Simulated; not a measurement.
Entries from a set of simulations; values are calculated unless marked as measured.

```json
{"subject": "BP: dynamical quadrupoles", "lattice_ang": [[0.0, 2.269, 2.269], [2.269, 0.0, 2.269], [2.269, 2.269, 0.0]], "atoms": [["B", 0.0, 0.0, 0.0], ["P", 0.75, 0.75, 0.75]], "method": "DFT LDA, scalar-relativistic, plane waves, norm-conserving pseudopotentials", "program": "unnamed code", "settings_of_one_run": "cutoff 1034.03 eV, 6×6×6 k-mesh, fixed occupations", "cost": "3 runs, 3 min in all on 8 threads of Arm Neoverse V2, shared host (the runs of this entry)", "notes": "The program’s warnings: field response mesh resolution.", "results": {"largest_quadrupole_component_10x10x10_mesh": "3.50 e·Å", "largest_clamped_ion_piezoelectric_component": "0.0260 C/m²"}}
```

[Launcher and loader lines and one remark on files are left out of these logs.]

[Logs are printed without paths, hosts, clocks, repeated set-up lines and the standing remarks that a program may print on its own settings, such as how far it seeks lower states.]

[Hosts, paths, dates, database ids (printed as entryN), source tags and the programs' standing remarks are cut or masked in the printed files.]
